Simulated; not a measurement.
# One crystal, many levels of theory: NaNbO3 (R-3)

Wanted: a ladder of band gaps for NaNbO3 (R-3), from density functionals to G0W0.

Program: an electronic-structure code. Level of theory: density functionals, hybrids and G0W0, plane waves, PAW. Results are calculated unless marked as measured.

Most raw output is cut from this account.

In doubt: masses and optical values from hybrid runs of this build are listed as unsure (steps 7, 8), which bears on the screening that GW takes from such a start.

### Step 1. The starting structure

Symmetry: R-3, No. 148, trigonal system. Conventional cell: a = 5.335 Å, b = 5.335 Å, c = 15.611 Å, α = 90.00°, β = 90.00°, γ = 120.00°. Nearest to Na lie 6 O at 2.37 to 2.46 Å. Nearest to Nb lie 6 O at 1.89 to 2.11 Å. O has 2 Nb at 1.89 to 2.11 Å and 2 Na at 2.37 to 2.46 Å nearest. Farther neighbours and most contacts between anions are not listed.

Geometry: measured cell, ions relaxed with LDA. The runs that relaxed it are not among those shown. The default PAW set here is soft_2. Its files were made with PBE.

### Step 2. LDA on the 6×6×6 mesh

Levels along a band path and on the mesh show where this functional puts the band edges.

This step: DFT, LDA, plane waves, PAW.

Input file input.yaml:

```yaml
crystal:
  lattice:
    - [2.6675, 1.5400818431, 5.2036666667]
    - [-2.6675, 1.5400818431, 5.2036666667]
    - [0.0, -3.0801636861, 5.2036666667]
  atoms:
    - { symbol: Na, position: [0.3582440726, 0.3582440726, 0.3582440726] }
    - { symbol: Na, position: [0.6417559274, 0.6417559274, 0.6417559274] }
    - { symbol: Nb, position: [0.149572231, 0.149572231, 0.149572231] }
    - { symbol: Nb, position: [0.850427769, 0.850427769, 0.850427769] }
    - { symbol: O, position: [0.5598637174, 0.9713129731, 0.1832226027] }
    - { symbol: O, position: [0.1832226027, 0.5598637174, 0.9713129731] }
    - { symbol: O, position: [0.9713129731, 0.1832226027, 0.5598637174] }
    - { symbol: O, position: [0.4401362826, 0.0286870269, 0.8167773973] }
    - { symbol: O, position: [0.8167773973, 0.4401362826, 0.0286870269] }
    - { symbol: O, position: [0.0286870269, 0.8167773973, 0.4401362826] }
kpoints:
  mp_grid: { grid: [6, 6, 6] }
  band_path:
    path:
      - [[0.0, 0.0, 0.0], [-0.5, -0.5, -0.5], [-0.2250619, -0.7749381, -0.5]]
      - [[0.2250619, -0.5, -0.2250619], [0.0, -0.5, 0.0], [0.0, 0.0, 0.0], [0.36253095, -0.36253095, 0.0]]
      - [[0.0, -0.63746905, -0.36253095], [0.0, -0.5, -0.5], [0.0, 0.0, 0.0]]
    npoints: 10
hamiltonian:
  xc: lda
scf:
  occupations: { method: fermi_dirac, width: 0.02 }
  n_extra_bands: 7
output:
  eigenvalues: true
  write_density: true
  write_potential: true
  elf: true
  volumetric_format: npy
```

Launch:

```sh
$ dft run input.yaml --threads 3 --pin off --max-ram 92160MiB --backend cuda --events-out ev --progress --plain --runs-dir out --devices 1 --max-vram 13GiB
```

The job ended after 7 s (1 × NVIDIA H100 80GB HBM3 (shared by 6 runs) with 3 threads of AMD EPYC 7R13 (Zen 3), shared host; peak memory 1 GiB; 8.8 s of CPU time).

Numbers from this step:

```
filled bands         : 40
gap                  : 4.113 eV
valence top at       : k = (0.167, -0.500, -0.500)
conduction bottom at : F
least direct gap     : 4.129 eV
```

Over mesh and path the gap is 4.113 eV, from k = (0.167, -0.500, -0.500) to k = (0.000, -0.500, -0.500). The least direct gap found is 4.129 eV, at k = (0.000, -0.500, -0.500).

### Step 3. LDA+SOC on the 6×6×6 mesh

This run has two-component orbitals with spin-orbit coupling.

This step: DFT, LDA with spin-orbit coupling, plane waves, PAW.

input.yaml, the sections that differ from step 2:

```yaml
kpoints:
  mp_grid: { grid: [6, 6, 6] }
  band_path:
    path:
      - [0.0, 0.0, 0.0]
      - [-0.5, -0.5, -0.5]
      - [-0.2250619, -0.7749381, -0.5]
      - [0.2250619, -0.5, -0.2250619]
      - [0.0, -0.5, 0.0]
      - [0.36253095, -0.36253095, 0.0]
      - [0.0, -0.63746905, -0.36253095]
      - [0.0, -0.5, -0.5]
      - [0.1666666667, -0.5, -0.5]
    npoints: 1
scf:
  occupations: { method: fixed }
  n_extra_bands: 14
magnetization:
  noncollinear: true
  spin_orbit: true
output:
  eigenvalues: true
# crystal, hamiltonian: as in step 2
```

It took 7.8 s on 1 × NVIDIA H100 80GB HBM3 (shared by 6 runs) with 3 threads; peak memory 1 GiB.

Numbers from this step:

| Property | Result |
| --- | --- |
| gap | 4.111 eV |
| valence top at | k = (0.167, -0.500, -0.500) |
| conduction bottom at | F |
| least direct gap | 4.127 eV |

Over mesh and listed points the gap is 4.111 eV, from k = (0.167, -0.500, -0.500) to k = (0.000, -0.500, -0.500). The least direct gap found is 4.127 eV, at k = (0.000, -0.500, -0.500). LDA+SOC against LDA: 4.111 − 4.113 = −0.002 eV, with the same mesh, set of files (read in its fully relativistic form for the spin-orbit run) and cutoff, and both edges at the same k points. The spin-orbit run sees mesh and listed points alone, so its gap is an upper bound: the coupling can move an edge off these points, and the change over the zone, its sign included where it is small, is not known.

### Step 4. HSE06 on the 4×4×4 mesh

HSE06 mixes in a quarter of exact exchange at short range.

This step: DFT, HSE06, plane waves, PAW.

Edit input.yaml of step 3 so:

```diff
@@ -17,3 +17,3 @@
 kpoints:
-  mp_grid: { grid: [6, 6, 6] }
+  mp_grid: { grid: [4, 4, 4] }
   band_path:
@@ -31,10 +31,11 @@
 hamiltonian:
-  xc: lda
+  xc: hse06
 scf:
   occupations: { method: fixed }
-  n_extra_bands: 14
-magnetization:
-  noncollinear: true
-  spin_orbit: true
+  n_extra_bands: 7
 output:
   eigenvalues: true
+  write_density: true
+  write_potential: true
+  elf: true
+  volumetric_format: npy
```

It took 25 s on 1 × NVIDIA H100 80GB HBM3 (shared by 6 runs) with 3 threads; peak memory 1.5 GiB; 56 s of CPU time.

Numbers from this step:

| Property | Result |
| --- | --- |
| gap | 5.699 eV |
| valence top at | k = (0.167, -0.500, -0.500) |
| conduction bottom at | F |
| least direct gap | 5.708 eV |
| exact-exchange fraction | 0.25 |

Over mesh and listed points the gap is 5.699 eV, from k = (0.167, -0.500, -0.500) to k = (0.000, -0.500, -0.500). The least direct gap found is 5.708 eV, at k = (0.000, -0.500, -0.500). On the 4×4×4 mesh alone the same run gives 5.708 eV, so that mesh misses an edge of HSE06: 5.708 − 5.699 = +0.009 eV. HSE06 against LDA: 5.699 − 4.113 = +1.586 eV. The runs also differ in mesh (6×6×6 and 4×4×4), so how much of this comes from the functional alone is not known.

### Step 5. PBE0 on the 4×4×4 mesh

PBE0 mixes in a quarter of exact exchange at all distances.

This step: DFT, PBE0, plane waves, PAW.

Edit input.yaml of step 4 so:

```diff
@@ -31,3 +31,3 @@
 hamiltonian:
-  xc: hse06
+  xc: pbe0
 scf:
@@ -37,5 +37 @@
   eigenvalues: true
-  write_density: true
-  write_potential: true
-  elf: true
-  volumetric_format: npy
```

Elapsed: 39 s, on 1 × NVIDIA H100 80GB HBM3 (shared by 6 runs) with 3 threads; peak memory 1.5 GiB; 62 s of CPU time.

This step gave:

| Property | Result |
| --- | --- |
| gap | 6.467 eV |
| valence top at | k = (0.167, -0.500, -0.500) |
| conduction bottom at | F |
| least direct gap | 6.476 eV |
| exact-exchange fraction | 0.25 |

Over mesh and listed points the gap is 6.467 eV, from k = (0.167, -0.500, -0.500) to k = (0.000, -0.500, -0.500). The least direct gap found is 6.476 eV, at k = (0.000, -0.500, -0.500). On the 4×4×4 mesh alone the same run gives 6.476 eV, so that mesh misses an edge of PBE0: 6.476 − 6.467 = +0.009 eV. PBE0 against HSE06: 6.467 − 5.699 = +0.768 eV, with the same mesh, files and cutoff, and both edges at the same k points.

### Step 6. G0W0@LDA, 4×4×4 mesh, 703 empty bands, screening to 180 eV

G0W0 replaces the xc potential by a self-energy built once from the orbitals of the start. Levels are corrected in the window of bands that the input names, at points of the mesh.

This step: G0W0 on LDA, plane waves, PAW.

Edit input.yaml of step 5 so:

```diff
@@ -18,20 +18,11 @@
   mp_grid: { grid: [4, 4, 4] }
-  band_path:
-    path:
-      - [0.0, 0.0, 0.0]
-      - [-0.5, -0.5, -0.5]
-      - [-0.2250619, -0.7749381, -0.5]
-      - [0.2250619, -0.5, -0.2250619]
-      - [0.0, -0.5, 0.0]
-      - [0.36253095, -0.36253095, 0.0]
-      - [0.0, -0.63746905, -0.36253095]
-      - [0.0, -0.5, -0.5]
-      - [0.1666666667, -0.5, -0.5]
-    npoints: 1
 hamiltonian:
-  xc: pbe0
+  xc: lda
 scf:
   occupations: { method: fixed }
-  n_extra_bands: 7
-output:
-  eigenvalues: true
+gw:
+  n_empty_bands: 703
+  ecut_chi: 180.0
+  qp_bands: [v3, c3]
+  qp_kpoints: band_edges
+  screening: { model: contour_deformation }
```

It took 54 s on 1 × NVIDIA H100 80GB HBM3 (shared by 6 runs) with 3 threads; peak memory 2.5 GiB; 1.7 min of CPU time.

This step gave:

| Quantity | Value |
| --- | --- |
| bands summed | 743 |
| RPA ε∞ on this mesh (eigenvalues) | 2.832, 4.402, 4.402 |
| plane waves in the screening matrix | 713 |
| G0W0 gap over the corrected points | 6.145 eV |
| k of the valence top | 0, -0.5, -0.5 |
| k of the conduction bottom | 0, -0.5, -0.5 |
| starting gap on the mesh | 4.129 eV |
| Z at the valence top | 0.7379 |
| Z at the conduction bottom | 0.7783 |
| least direct G0W0 gap over the corrected points | 6.145 eV |

Over all 14 irreducible mesh points the G0W0 gap is 6.145 eV, direct, at k = (0.000, -0.500, -0.500). The LDA gap of this run on the mesh is 4.129 eV. The two states that bound the G0W0 gap lie that far apart at the start, so the correction of the gap is 6.145 − 4.129 = +2.016 eV.

### Step 7. G0W0@HSE06, 4×4×4 mesh, 703 empty bands, screening to 180 eV

This step: G0W0 on HSE06, plane waves, PAW.

Edit input.yaml of step 6 so:

```diff
@@ -19,3 +19,3 @@
 hamiltonian:
-  xc: lda
+  xc: hse06
 scf:
```

Run time: 2.7 min. Hardware: 1 × NVIDIA H100 80GB HBM3 (shared by 6 runs) with 3 threads; peak memory 2.8 GiB.

Numbers from this step:

* bands summed: 743
* RPA ε∞ on this mesh (eigenvalues): 2.446, 3.480, 3.480
* plane waves in the screening matrix: 713
* G0W0 gap over the corrected points: 6.660 eV
* k of the valence top: 0, -0.5, -0.5
* k of the conduction bottom: 0, -0.5, -0.5
* starting gap on the mesh: 5.708 eV
* Z at the valence top: 0.7774
* Z at the conduction bottom: 0.8125
* least direct G0W0 gap over the corrected points: 6.660 eV

Over all 14 irreducible mesh points the G0W0 gap is 6.660 eV, direct, at k = (0.000, -0.500, -0.500). The HSE06 gap of this run on the mesh is 5.708 eV. The two states that bound the G0W0 gap lie that far apart at the start, so the correction of the gap is 6.660 − 5.708 = +0.952 eV. G0W0@HSE06 against G0W0@LDA with 743 bands: 6.660 − 6.145 = +0.515 eV, with the same mesh, files and cutoffs, and both edges at the same k points.

### Step 8. G0W0@PBE0, 4×4×4 mesh, 703 empty bands, screening to 180 eV

This step: G0W0 on PBE0, plane waves, PAW.

Edit input.yaml of step 7 so:

```diff
@@ -19,3 +19,3 @@
 hamiltonian:
-  xc: hse06
+  xc: pbe0
 scf:
```

Wall time 3.1 min (1 × NVIDIA H100 80GB HBM3 (shared by 6 runs) with 3 threads); peak memory 2.7 GiB; 4.3 min of CPU time.

This step gave:

| Property | Result |
| --- | --- |
| bands summed | 743 |
| RPA ε∞ on this mesh (eigenvalues) | 2.377, 3.299, 3.299 |
| plane waves in the screening matrix | 713 |
| G0W0 gap over the corrected points | 6.906 eV |
| k of the valence top | 0, -0.5, -0.5 |
| k of the conduction bottom | 0, -0.5, -0.5 |
| starting gap on the mesh | 6.476 eV |
| Z at the valence top | 0.7897 |
| Z at the conduction bottom | 0.8233 |
| least direct G0W0 gap over the corrected points | 6.906 eV |

Over all 14 irreducible mesh points the G0W0 gap is 6.906 eV, direct, at k = (0.000, -0.500, -0.500). The PBE0 gap of this run on the mesh is 6.476 eV. The two states that bound the G0W0 gap lie that far apart at the start, so the correction of the gap is 6.906 − 6.476 = +0.430 eV. G0W0@PBE0 against G0W0@HSE06 with 743 bands: 6.906 − 6.660 = +0.246 eV, with the same mesh, files and cutoffs, and both edges at the same k points.

### Step 9. The ladder

Each gap is the least one over the points named; times are wall times on shared hosts, not benchmarks. A G0W0 time includes the run's own self-consistent start. Runs with listed points see these and the mesh alone, so an edge that moves elsewhere is missed. Rows marked * are further runs, not shown as steps, whose inputs differ from the G0W0 step on the same start in the columns given; solver thresholds can differ too.

| level | mesh | files, cutoff | bands summed, screening | points | gap (eV) | valence top | conduction bottom | least direct gap (eV) | time |
| --- | --- | --- | --- | --- | --- | --- | --- | --- | --- |
| LDA | 6×6×6 | soft_2 PAW, 420 eV | - | mesh and path | 4.113 | (0.167, -0.500, -0.500) | (0.000, -0.500, -0.500) | 4.129 | 7 s |
| LDA+SOC | 6×6×6 | soft_2 PAW, 420 eV | - | mesh and listed points | 4.111 | (0.167, -0.500, -0.500) | (0.000, -0.500, -0.500) | 4.127 | 7.8 s |
| HSE06 | 4×4×4 | soft_2 PAW, 420 eV | - | mesh and listed points | 5.699 | (0.167, -0.500, -0.500) | (0.000, -0.500, -0.500) | 5.708 | 25 s |
| PBE0 | 4×4×4 | soft_2 PAW, 420 eV | - | mesh and listed points | 6.467 | (0.167, -0.500, -0.500) | (0.000, -0.500, -0.500) | 6.476 | 39 s |
| G0W0@LDA* | 4×4×4 | soft_2 PAW, 420 eV | 155, 54 eV | all 14 irreducible mesh points | 6.219 | (0.000, -0.500, -0.500) | (0.000, -0.500, -0.500) | 6.219 | 11 s |
| G0W0@LDA* | 4×4×4 | soft_2 PAW, 420 eV | 366, 108 eV | all 14 irreducible mesh points | 6.094 | (0.000, -0.500, -0.500) | (0.000, -0.500, -0.500) | 6.094 | 30 s |
| G0W0@LDA | 4×4×4 | soft_2 PAW, 420 eV | 743, 180 eV | all 14 irreducible mesh points | 6.145 | (0.000, -0.500, -0.500) | (0.000, -0.500, -0.500) | 6.145 | 54 s |
| G0W0@LDA* | 2×2×2 | soft_2 PAW, 420 eV | 366, 108 eV | all 4 irreducible mesh points | 6.135 | (0.000, -0.500, -0.500) | (0.000, -0.500, -0.500) | 6.135 | 7 s |
| G0W0@HSE06 | 4×4×4 | soft_2 PAW, 420 eV | 743, 180 eV | all 14 irreducible mesh points | 6.660 | (0.000, -0.500, -0.500) | (0.000, -0.500, -0.500) | 6.660 | 2.7 min |
| G0W0@PBE0 | 4×4×4 | soft_2 PAW, 420 eV | 743, 180 eV | all 14 irreducible mesh points | 6.906 | (0.000, -0.500, -0.500) | (0.000, -0.500, -0.500) | 6.906 | 3.1 min |

### Step 10. Outcome

```json
{"LDA, over mesh and path": "4.113 eV", "LDA+SOC, over mesh and listed points": "4.111 eV", "HSE06, over mesh and listed points": "5.699 eV", "PBE0, over mesh and listed points": "6.467 eV", "G0W0@LDA (743 bands, 4×4×4), over all 14 irreducible mesh points": "6.145 eV", "G0W0@HSE06, over all 14 irreducible mesh points": "6.660 eV", "G0W0@PBE0, over all 14 irreducible mesh points": "6.906 eV", "known limits": "finite bands, screening cutoff and k mesh; no spin-orbit coupling in G0W0"}
```

In words: The rows run from 4.111 eV (LDA+SOC) to 6.906 eV (G0W0@PBE0). They differ in mesh, bands and screening cutoff of G0W0 and the points over which the gap was sought as well as in level, so only pairs that share these are like for like. LDA+SOC against LDA: 4.111 − 4.113 = −0.002 eV, with the same mesh, set of files (read in its fully relativistic form for the spin-orbit run) and cutoff, and both edges at the same k points. The spin-orbit run sees mesh and listed points alone, so its gap is an upper bound: the coupling can move an edge off these points, and the change over the zone, its sign included where it is small, is not known. PBE0 against HSE06: 6.467 − 5.699 = +0.768 eV, with the same mesh, files and cutoff, and both edges at the same k points. G0W0@HSE06 against G0W0@LDA with 743 bands: 6.660 − 6.145 = +0.515 eV, with the same mesh, files and cutoffs, and both edges at the same k points. G0W0@PBE0 against G0W0@HSE06 with 743 bands: 6.906 − 6.660 = +0.246 eV, with the same mesh, files and cutoffs, and both edges at the same k points. G0W0@LDA (743 bands, 4×4×4) moves the gap of its own start on the mesh by 6.145 − 4.129 = +2.016 eV, between the same two levels. Over mesh and path, LDA puts the valence top at k = (0.167, -0.500, -0.500), where no G0W0 correction was computed. The G0W0 gap over the whole zone is therefore not known from this run; at its settings it can only be equal to or under the 6.145 eV found, and no correction is carried over from another point. For the start itself the gap is 4.113 eV over mesh and path and 4.129 eV on the mesh of the G0W0 run, in runs that differ in mesh (6×6×6 and 4×4×4). G0W0@HSE06 moves the gap of its own start on the mesh by 6.660 − 5.708 = +0.952 eV, between the same two levels. Over mesh and listed points, HSE06 puts the valence top at k = (0.167, -0.500, -0.500), where no G0W0 correction was computed. The G0W0 gap over the whole zone is therefore not known from this run; at its settings it can only be equal to or under the 6.660 eV found, and no correction is carried over from another point. For the start itself the gap is 5.699 eV over mesh and listed points and 5.708 eV on the mesh of the G0W0 run. G0W0@PBE0 moves the gap of its own start on the mesh by 6.906 − 6.476 = +0.430 eV, between the same two levels. Over mesh and listed points, PBE0 puts the valence top at k = (0.167, -0.500, -0.500), where no G0W0 correction was computed. The G0W0 gap over the whole zone is therefore not known from this run; at its settings it can only be equal to or under the 6.906 eV found, and no correction is carried over from another point. For the start itself the gap is 6.467 eV over mesh and listed points and 6.476 eV on the mesh of the G0W0 run. What spin-orbit coupling does to the G0W0 levels was not computed, so no sum with the G0W0 gap is formed. For G0W0@LDA: from 155 bands and 54 eV to 743 bands and 180 eV the gap moves by 6.145 − 6.219 = −0.074 eV (rung by rung 6.219, 6.094, 6.145 eV); bands and screening cutoff rise together, so their parts are not told apart. The gap turns back along the series (6.219, 6.094, 6.145 eV), so no line is drawn and the limit is not known. The other G0W0 rows are shown at one basis each (743 bands), so their distance from the limit is not known here. With the 2×2×2 mesh in place of the 4×4×4 mesh and all else as in the G0W0@LDA row with 366 bands, the gap differs by 6.135 − 6.094 = +0.041 eV, and that of the start by 4.123 − 4.129 = −0.006 eV. The G0W0 runs are scalar-relativistic. G0W0@LDA runs of this series with other atomic data on the same mesh, not shown as steps, give 6.174 eV (hard PAW, 930 eV, 1082 bands, screening to 234 eV); where bands and cutoffs differ too, the part of the files is not isolated.

[Paths, hosts, dates, memory and timing lines, banners, echoed tables and standing remarks are left out of the program output.]

[Logs are printed without paths, hosts, clocks, repeated set-up lines and the standing remarks that a program may print on its own settings, such as how far it seeks lower states.]

[Runs of the session that timed out or met a known fault of the program may be left out.]

[Cells called generated may have been cut or substituted from an entry of the Crystallography Open Database or the Materials Project.]

[Hosts, paths, dates, database ids (printed as entryN), source tags and the programs' standing remarks are cut or masked in the printed files.]

[Where an RPA ε∞ is given, it is that of the G0W0 mesh and is not shown converged in it. Names of k-points follow the symmetry that the program found, which can be lower than the space group named. Band edges on a path are those of the sampled points; other points can move an edge, and change direct to indirect where valleys lie close.]

[Hybrid gaps are those of their k-mesh and are not shown converged in it.]
